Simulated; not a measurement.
# H_S in MgSc2S4 (Fd-3m), charge 0, part 2 of 3

Wanted: the geometry of H_S at charge 0 in MgSc2S4 (Fd-3m), and the states that it brings. We take a cell of 56 host atoms with 1 S taken out and 1 H put in.

Plane-wave PAW DFT, PBEsol; relaxation and single points of a defect supercell.

So far: Set-up; Relaxation, PBEsol.

## (3) Single point

Level of this step: plane-wave PAW DFT, PBEsol; single point of a neutral defect supercell on the structure relaxed with PBEsol.

Defect states can disperse in a cell of this size, so the energy is taken again at a 2×2×2 shifted mesh, on the relaxed structure. This run also reports how far each state near the gap is spread, and the spin density at the nuclei.

The sampling is now a 2×2×2 shifted mesh.

The input, q0_M1.point/input.yaml:

```yaml
crystal:
  checkpoint: "../q0_M1.relax.run"
  host: checkpoint
basis:
  ecutwfc: 420
  xc_grid: 2
hamiltonian:
  xc: pbesol
kpoints:
  mp_grid: { grid: [2, 2, 2], shift: [0.5, 0.5, 0.5] }
magnetization:
  spin_polarized: true
  initial_magnetization: 1
  spin_locking: { lock_magnetization: hard }
scf:
  occupations: { method: fermi_dirac, width: 0.01 }
  max_iter: 60
output:
  forces: true
  eigenvalues: true
  charged_corrections:
    epsilon: 6.61
    static_epsilon: 15.67
    defect_position: [0.383083, 0.616917, 0.616917]
  eigenstates: { localisation: true }
  populations: true
  efg: {}
  band_densities: [{ bands: [v1, v1] }, { bands: [c1, c1] }]
  write_density: true
  write_potential: true
  volumetric_format: npy
checkpoint:
  read: "../q0_M1.relax.run"
  write: "../q0_M1.point.run"
  compress: false
  write_wavefunctions: false
  write_every: 100000
```

Started as:

```
$ dft run input.yaml --threads 4 --pin off --max-ram 7536MiB --backend cpu --events-out ev --progress --plain --runs-dir out
```

Numbers of over 12 decimals in the logs are rounded to 6 here.

The log of the run:

```text
[...]
crystal.checkpoint: the structure is that of <dir>, a `relax` run, at its step 10: its result, under pbesol at a charge of 0 e; 56 atoms read, 0 with a starting moment; crystal.structure_sha256 for this input is
[...]
Crystal: 56 atoms, lattice volume = 1184.527 Å³
Basis set: ecut = 420 eV, 23031 PW (Γ), exchange–correlation on 144×144×144 points (8 copies of the dense FFT grid, shifted against one another)
Bands: 278, of which v1, the nominal top of the filled ones, is band 222 counted from 1 (221 counted from 0)
Symmetry: 1 space group operations
[...]
k-points: 4 of 8 (time reversal used)
[...]
Starting moments: Σ|m| = 1 μB on 56 of 56 sites; this step starts from the density that it was given
[...]
SCF iter   8: F=-76624.478693 eV  HF=-76624.478693 eV  |F-HF|=9.49e-9  |Δ(HF+E_count)|=   1.44e-8  Δρ=5.54e-7 (↑5.54e-7 ↓3.95e-7)  dr2=2.09e-8  dr2_m=2.51e-10  M=1.000 μB ∫|m|=1.076 μB  ethr=1.81e-11  ⟨swp⟩=7.0  Hψ=11046  notcnv=0
SCF 1 converged in 8 iterations: F = -76624.478693 eV  dr2 = 2.09e-8
[...]
SCF converged after 8 iterations
Stability checked in part: among states of this total moment the steps that led to this state did not find it unstable. No probe was made; neither looks for a lower state of another moment (fixed_total_moment; see scf.lower_state_search)
Magnetization: 1.0000 μB (222.0000 up, 221.0000 down)
Absolute magnetization: 1.0766 μB (∫|ρ↑−ρ↓|, with the PAW one-centre terms)
[...]
Per-site moments (μB) at R_I (Å): [(0.00664694, 1.004606), (0.00738324, 0.997684), (0.00733787, 0.998426), [... 53 left out ...]
Free energy (F): -76624.478693 eV
[...]
Internal energy: -76624.477925 eV  (E = F + TS)
E sigma→0 (E₀):  -76624.478309 eV
Entropy (-TS):   -0.000768 eV (-0.014 meV/atom)
Fermi energy:    7.625638 (↑ 7.663180, ↓ 6.622251) eV
[...]
--- Forces (eV/Å), atoms counted from 1 ---
  atom   1  Mg     0.00568936    -0.00092402    -0.00102092
  atom   2  Mg     0.01203829     0.00147492     0.00080304
  [... 3 atoms left out ...]
  atom   6  Mg     0.00344429     0.00133397    -0.00032792
  [... 5 atoms left out ...]
  atom  12  Sc    -0.01899710    -0.00213900     0.00574532
  atom  13  Sc     0.04218814     0.02580823     0.00609157
  [... 4 atoms left out ...]
  atom  18  Sc     0.04165503     0.00758496     0.02163133
  [... 7 atoms left out ...]
  atom  26  H      0.00906696    -0.01067247    -0.01014365
  [... 2 atoms left out ...]
  atom  29  S     -0.01219092    -0.02356286    -0.00335024
  atom  30  S     -0.00925930    -0.00052181    -0.02704732
  [... 9 atoms left out ...]
  atom  40  S      0.00618935     0.01265657    -0.00807438
  atom  41  S     -0.00211901    -0.00892334    -0.00673631
  [... 13 atoms left out ...]
  atom  55  S      0.00603699    -0.00944562     0.01551401
  [... 1 atom left out ...]
  max |Σ_I F_I| component: 1.45e-5 eV/Å
--- PAW observables at the nuclei: V_zz in 10²¹ V/m², potentials from the cell's mean, atoms counted from 1 ---
  [... 10 lines on atoms farther from the defect left out ...]
  atom   6  Mg V_zz =    -0.287661   η = 0.0339   by run symmetry: allowed
            electrostatic potential = -1099.922366 V   contact ρ = 7763.272800 e/Å³   contact ρ_s (e/Å³): all electrons +0.273964, valence +0.271257
  [... 10 lines on atoms farther from the defect left out ...]
  atom  12  Sc V_zz =    +4.322579   η = 0.0048   by run symmetry: allowed
[...]
atom  13  Sc V_zz =    +4.311366   η = 0.0118   by run symmetry: allowed
[...]
atom  18  Sc V_zz =    +4.310715   η = 0.0126   by run symmetry: allowed
[...]
atom  26  H  V_zz =    +0.235748   η = 0.0084   by run symmetry: allowed
[...]
atom  29  S  V_zz =    +1.641635   η = 0.8016   by run symmetry: allowed
[...]
atom  30  S  V_zz =    +1.641433   η = 0.8062   by run symmetry: allowed
[...]
atom  40  S  V_zz =    +2.182074   η = 0.1476   by run symmetry: allowed
[...]
atom  41  S  V_zz =    +2.170442   η = 0.1758   by run symmetry: allowed
[...]
atom  55  S  V_zz =    +2.182823   η = 0.1391   by run symmetry: allowed
[...]
--- Band table (eV; the first three rows and the last of 8) ---
[...]
[... further k-points left out ...]
--- Löwdin populations: 56 sites ---
  site symbol       q [e]    m [muB]
     0     Mg      8.5675     0.0144
     1     Mg      8.5728     0.0169
  [... 3 atoms left out ...]
     5     Mg      8.5935     0.0146
  [... 5 atoms left out ...]
    11     Sc     10.1902     0.0623
    12     Sc     10.1921     0.0624
  [... 4 atoms left out ...]
    17     Sc     10.1922     0.0623
  [... 7 atoms left out ...]
    25      H      1.4848    -0.0004
  [... 2 atoms left out ...]
    28      S      6.7104    -0.0007
    29      S      6.7104    -0.0007
  [... 9 atoms left out ...]
    39      S      6.7055    -0.0001
    40      S      6.7061    -0.0001
  [... 13 atoms left out ...]
    54      S      6.7056    -0.0001
  [... 1 atom left out ...]
  spilling = 0.005030 (of n_electrons = 443.000000)
--- Band densities, each state counted as filled ---
  window                                       electrons  max residual (eV)  cut levels
  bands: [v1, v1]                    1.000000 + 1.000000             1.9e-4           0
  bands: [c1, c1]                    1.000000 + 1.000000             1.9e-4           0
```

It took 3.5 min on 4 threads of Arm Neoverse V2, shared host; peak memory 6.1 GiB; 13 min of CPU time.

Under PBEsol at a 2×2×2 shifted mesh the largest force component on this structure is 0.04 eV/Å.

From eigenstates.tsv, first k-point; energies on the run's zero. The participation number counts the atoms that a state is spread over, of 56; bands count from 0.

| spin | band | energy (eV) | occupation | participation | largest share on | share |
| --- | --- | --- | --- | --- | --- | --- |
| down | 215 | 5.095 | 1.00 | 31.7 | S54 | 0.07 |
| down | 216 | 5.248 | 1.00 | 34.4 | S35 | 0.05 |
| down | 217 | 5.313 | 1.00 | 26.1 | S31 | 0.09 |
| down | 218 | 5.361 | 1.00 | 29.7 | S29 | 0.07 |
| down | 219 | 5.599 | 1.00 | 32.2 | S42 | 0.06 |
| down | 220 | 5.602 | 1.00 | 30.9 | S32 | 0.06 |
| down | 221 | 7.680 | 0.00 | 36.7 | Sc12 | 0.05 |
| down | 222 | 7.742 | 0.00 | 28.6 | Sc17 | 0.07 |
| down | 223 | 7.761 | 0.00 | 29.0 | Sc16 | 0.06 |
| down | 224 | 7.926 | 0.00 | 28.9 | Sc16 | 0.06 |
| down | 225 | 7.959 | 0.00 | 31.1 | Sc23 | 0.06 |
| up | 216 | 5.243 | 1.00 | 34.4 | S35 | 0.05 |
| up | 217 | 5.309 | 1.00 | 26.0 | S31 | 0.09 |
| up | 218 | 5.356 | 1.00 | 29.7 | S29 | 0.07 |
| up | 219 | 5.595 | 1.00 | 32.2 | S42 | 0.06 |
| up | 220 | 5.598 | 1.00 | 30.9 | S32 | 0.06 |
| up | 221 | 7.615 | 0.99 | 36.6 | Sc9 | 0.05 |
| up | 222 | 7.713 | 0.01 | 27.5 | Sc17 | 0.07 |
| up | 223 | 7.736 | 0.00 | 28.9 | Sc16 | 0.06 |
| up | 224 | 7.884 | 0.00 | 28.0 | Sc16 | 0.07 |
| up | 225 | 7.916 | 0.00 | 31.2 | Sc22 | 0.05 |
| up | 226 | 7.930 | 0.00 | 30.2 | Sc14 | 0.06 |

Under PBEsol at the first k-point of a 2×2×2 shifted mesh, the highest filled state is spin up, spread over 37 of 56 atoms, and the lowest empty one, 0.07 eV above it, is spin down, spread over 37 of 56 atoms.

Valence electrons by atom (Löwdin), nearest atoms first, with the excess over far atoms of the same element, which can also hold differences between inequivalent host sites (the log counts sites from 0):

| atom | distance from the centre (Å) | electrons | excess |
| --- | --- | --- | --- |
| H26 | 0.03 | 1.485 | - |
| Mg6 | 2.11 | 8.594 | 0.023 |
| Sc12 | 2.67 | 10.190 | 0.006 |
| Sc18 | 2.67 | 10.192 | 0.008 |
| Sc13 | 2.67 | 10.192 | 0.008 |
| S40 | 3.41 | 6.706 | 0.002 |
| S55 | 3.41 | 6.706 | 0.002 |
| S41 | 3.42 | 6.706 | 0.003 |

The atoms' spheres hold 0.53 of the 1 μB, none over 0.04 μB.

Contact couplings A = (2/3) μ0 ge μB gN μN ρs / (2S h), for each element's most abundant magnetic isotope:

| atom | isotope | distance from the centre (Å) | contact spin density (e/Å³) | A (MHz) |
| --- | --- | --- | --- | --- |
| Mg2 | 25Mg | 4.43 | 0.348 | -14.1 |
| Mg3 | 25Mg | 4.42 | 0.344 | -14.0 |
| Mg4 | 25Mg | 4.42 | 0.344 | -14.0 |
| Mg7 | 25Mg | 5.63 | 0.334 | -13.6 |
| Mg5 | 25Mg | 5.64 | 0.334 | -13.6 |
| Mg8 | 25Mg | 5.63 | 0.334 | -13.6 |
| Mg1 | 25Mg | 7.03 | 0.302 | -12.2 |
| Mg6 | 25Mg | 2.11 | 0.274 | -11.1 |
| Sc23 | 45Sc | 4.39 | 0.0334 | 5.4 |
| Sc24 | 45Sc | 4.64 | 0.0262 | 4.2 |

Spin density in the ac plane at fractional y = 0.617, through the centre, with atoms of Sc and H and S within 0.45 Å of it.

Ten even steps from '0' (-0.12 × 1e-2 e/Å³) to '9' (2.52 × 1e-2 e/Å³), each cell a mean:
```
000000000000000000000001110111
000000000000000001000011233631
000000000000000000000000158820
000000000000000000000000145421
000000000000000000000000111221
000000000000000000000000000111
000000000000000011100000000000
000000000000000012322100000000
000000000000000002785100000000
000000000000000015964210000110
000000000000000012211110000011
000000000000000000000100000000
000000000100110000000000000000
001000001223521000000000000000
000000001259920000000000000000
000000000157410000000000000000
000000000122321000000000000000
000000000000111000000000000000
111100000000000000000000000000
123322100000000000000000000000
003772000000000000000000000000
016953110000100000000000000000
113212110000110000000000000000
111001100000000000000000000000
```
Columns run along a (10.6 Å), rows up along c (10.6 Å). Atoms in or near the plane, at fractional coordinates: Sc at (0.12, 0.12), Sc at (0.63, 0.63), Sc at (0.37, 0.37), Sc at (0.88, 0.88), H at (0.38, 0.62), S at (0.88, 0.12), S at (0.37, 0.13), S at (0.87, 0.63), S at (0.12, 0.88), S at (0.61, 0.39), S at (0.13, 0.37), S at (0.63, 0.87).

Electrostatic potential energy in the ac plane at fractional y = 0.617, through the centre, with atoms of Sc and H and S within 0.45 Å of it. With pseudopotentials it is smooth inside the atoms' cores, unlike the true potential.

Values in eV, 13 rows by 16 columns, each cell a mean:
```
  6  -8 -10   7  11  11  10   8   7   0  -4   6   6  -9 -14   1
  0 -27 -28  -2  10  10  10  10   6 -24 -28  -8   0 -33 -40 -11
  8  -4  -7   6   7   8  10  11   9  -6 -14   3   5  -8 -13   2
 11  11   9   7   5   7  10  10   7  -1  -6   3   7  -2  -3   8
 10  10  10   9   8   2 -10   8   2 -28 -39 -14   0 -27 -28  -1
  8   9  10  10  10   7   1   9   5 -13 -23  -4   5 -11 -12   4
  7   7   8  10   8   5   4   8   8   0   1   8  10  10   9   7
  6 -14 -23  -3   1 -23 -27  -2  -2 -26 -24   3  11  11  10   9
  7 -18 -26  -6  -1 -31 -35  -5   2 -19 -17   5   9  10  11  11
  9   4   1   7   7   0  -1   6  10   9   8   8   8   9  10  11
  3 -17 -22  -1   4 -17 -18   5  11  11  10   9   8  -8 -15   2
 -2 -33 -39  -7   1 -25 -26   1   9  10  11  11   6 -24 -27  -9
  6  -3  -5   5   9   5   3   7   7   9  10  11   9   0  -5   5
```
Columns run along a (10.6 Å; values clipped at the 3rd and 97th percentile), rows up along c (10.6 Å). Atoms in or near the plane, at fractional coordinates: Sc at (0.12, 0.12), Sc at (0.63, 0.63), Sc at (0.37, 0.37), Sc at (0.88, 0.88), H at (0.38, 0.62), S at (0.88, 0.12), S at (0.37, 0.13), S at (0.87, 0.63), S at (0.12, 0.88), S at (0.61, 0.39), S at (0.13, 0.37), S at (0.63, 0.87).

Valence density in the ac plane at fractional y = 0.617, through the centre, with atoms of Sc and H and S within 0.45 Å of it. It is the smooth field of the valence electrons, not physical close to the nuclei.

Ten steps, logarithmic in the rise over the least value, from '_' (0.0 e/Å³) to '@' (6.9 e/Å³), each cell a mean:
```
::--==++====::..______..........::--------::....::--====::::
--==++++**++==::..__________..::--++++++++==--::==##%%##++--
==++**====++==::..__________..::==++++++**++==--**@@@@@@##==
--++++++++++==::..__________..::==++++++**++==--**%%@@@@**--
::--==++++==--::..____________..--++++++++==--::--++**++--::
....::----::::....____________..::--====----::::::------::..
..____......................____..--======::::--====++==--::
..______________..::------::....::++%%%%##==--==++**++++==--
..______________..::==++++--....--##@@@@@@**====**++==++++--
..______________..::==++==--....--**@@@@%%++--==++++++**++--
..________________..::--::::......--++**++--::--====++====::
..............____..............::--------::....::::::::::..
..::--====--::......::--::....::--++++++==::..______........
::--++++++++==--::==**##**==::--++**++**++--::____________..
::==++++++**++====##@@@@@@**====++++--++++==::..__________..
::==++++++**++====##@@@@@@**--==++++++++++--::______________
..--==++++++==--::==####**==::::--========::..______________
..::--====----::::::--==--::......::::::::..................
....::====--::::::====++==--::..____________....::--==----::
::--**%%%%**----==++****++==--..____________..--==++++++++--
--++%%@@@@%%++--==**++==++++--..____________..--++++==++**==
--++%%@@@@##==--==++++++**++--..____________..--++++==++++==
::--++****++::::--==++++++==::..____________..::==++++++++--
::::------::......::::--::::....................::--====--::
```
Columns run along a (10.6 Å), rows up along c (10.6 Å). Atoms in or near the plane, at fractional coordinates: Sc at (0.12, 0.12), Sc at (0.63, 0.63), Sc at (0.37, 0.37), Sc at (0.88, 0.88), H at (0.38, 0.62), S at (0.88, 0.12), S at (0.37, 0.13), S at (0.87, 0.63), S at (0.12, 0.88), S at (0.61, 0.39), S at (0.13, 0.37), S at (0.63, 0.87).

(Part 2 of 3 ends here.)

[Logs are printed without paths, hosts, clocks, repeated set-up lines and the standing remarks that a program may print on its own settings, such as how far it seeks lower states.]

[Hosts, paths, dates, database ids (printed as entryN), source tags and the programs' standing remarks are cut or masked in the printed files.]

[A defect's name tells the site on which it was built; relaxed atoms can leave that site.]

[For some hosts the program warned that the k-mesh of the response run may be too coarse for force constants and the static dielectric constant; such warnings are not shown here.]
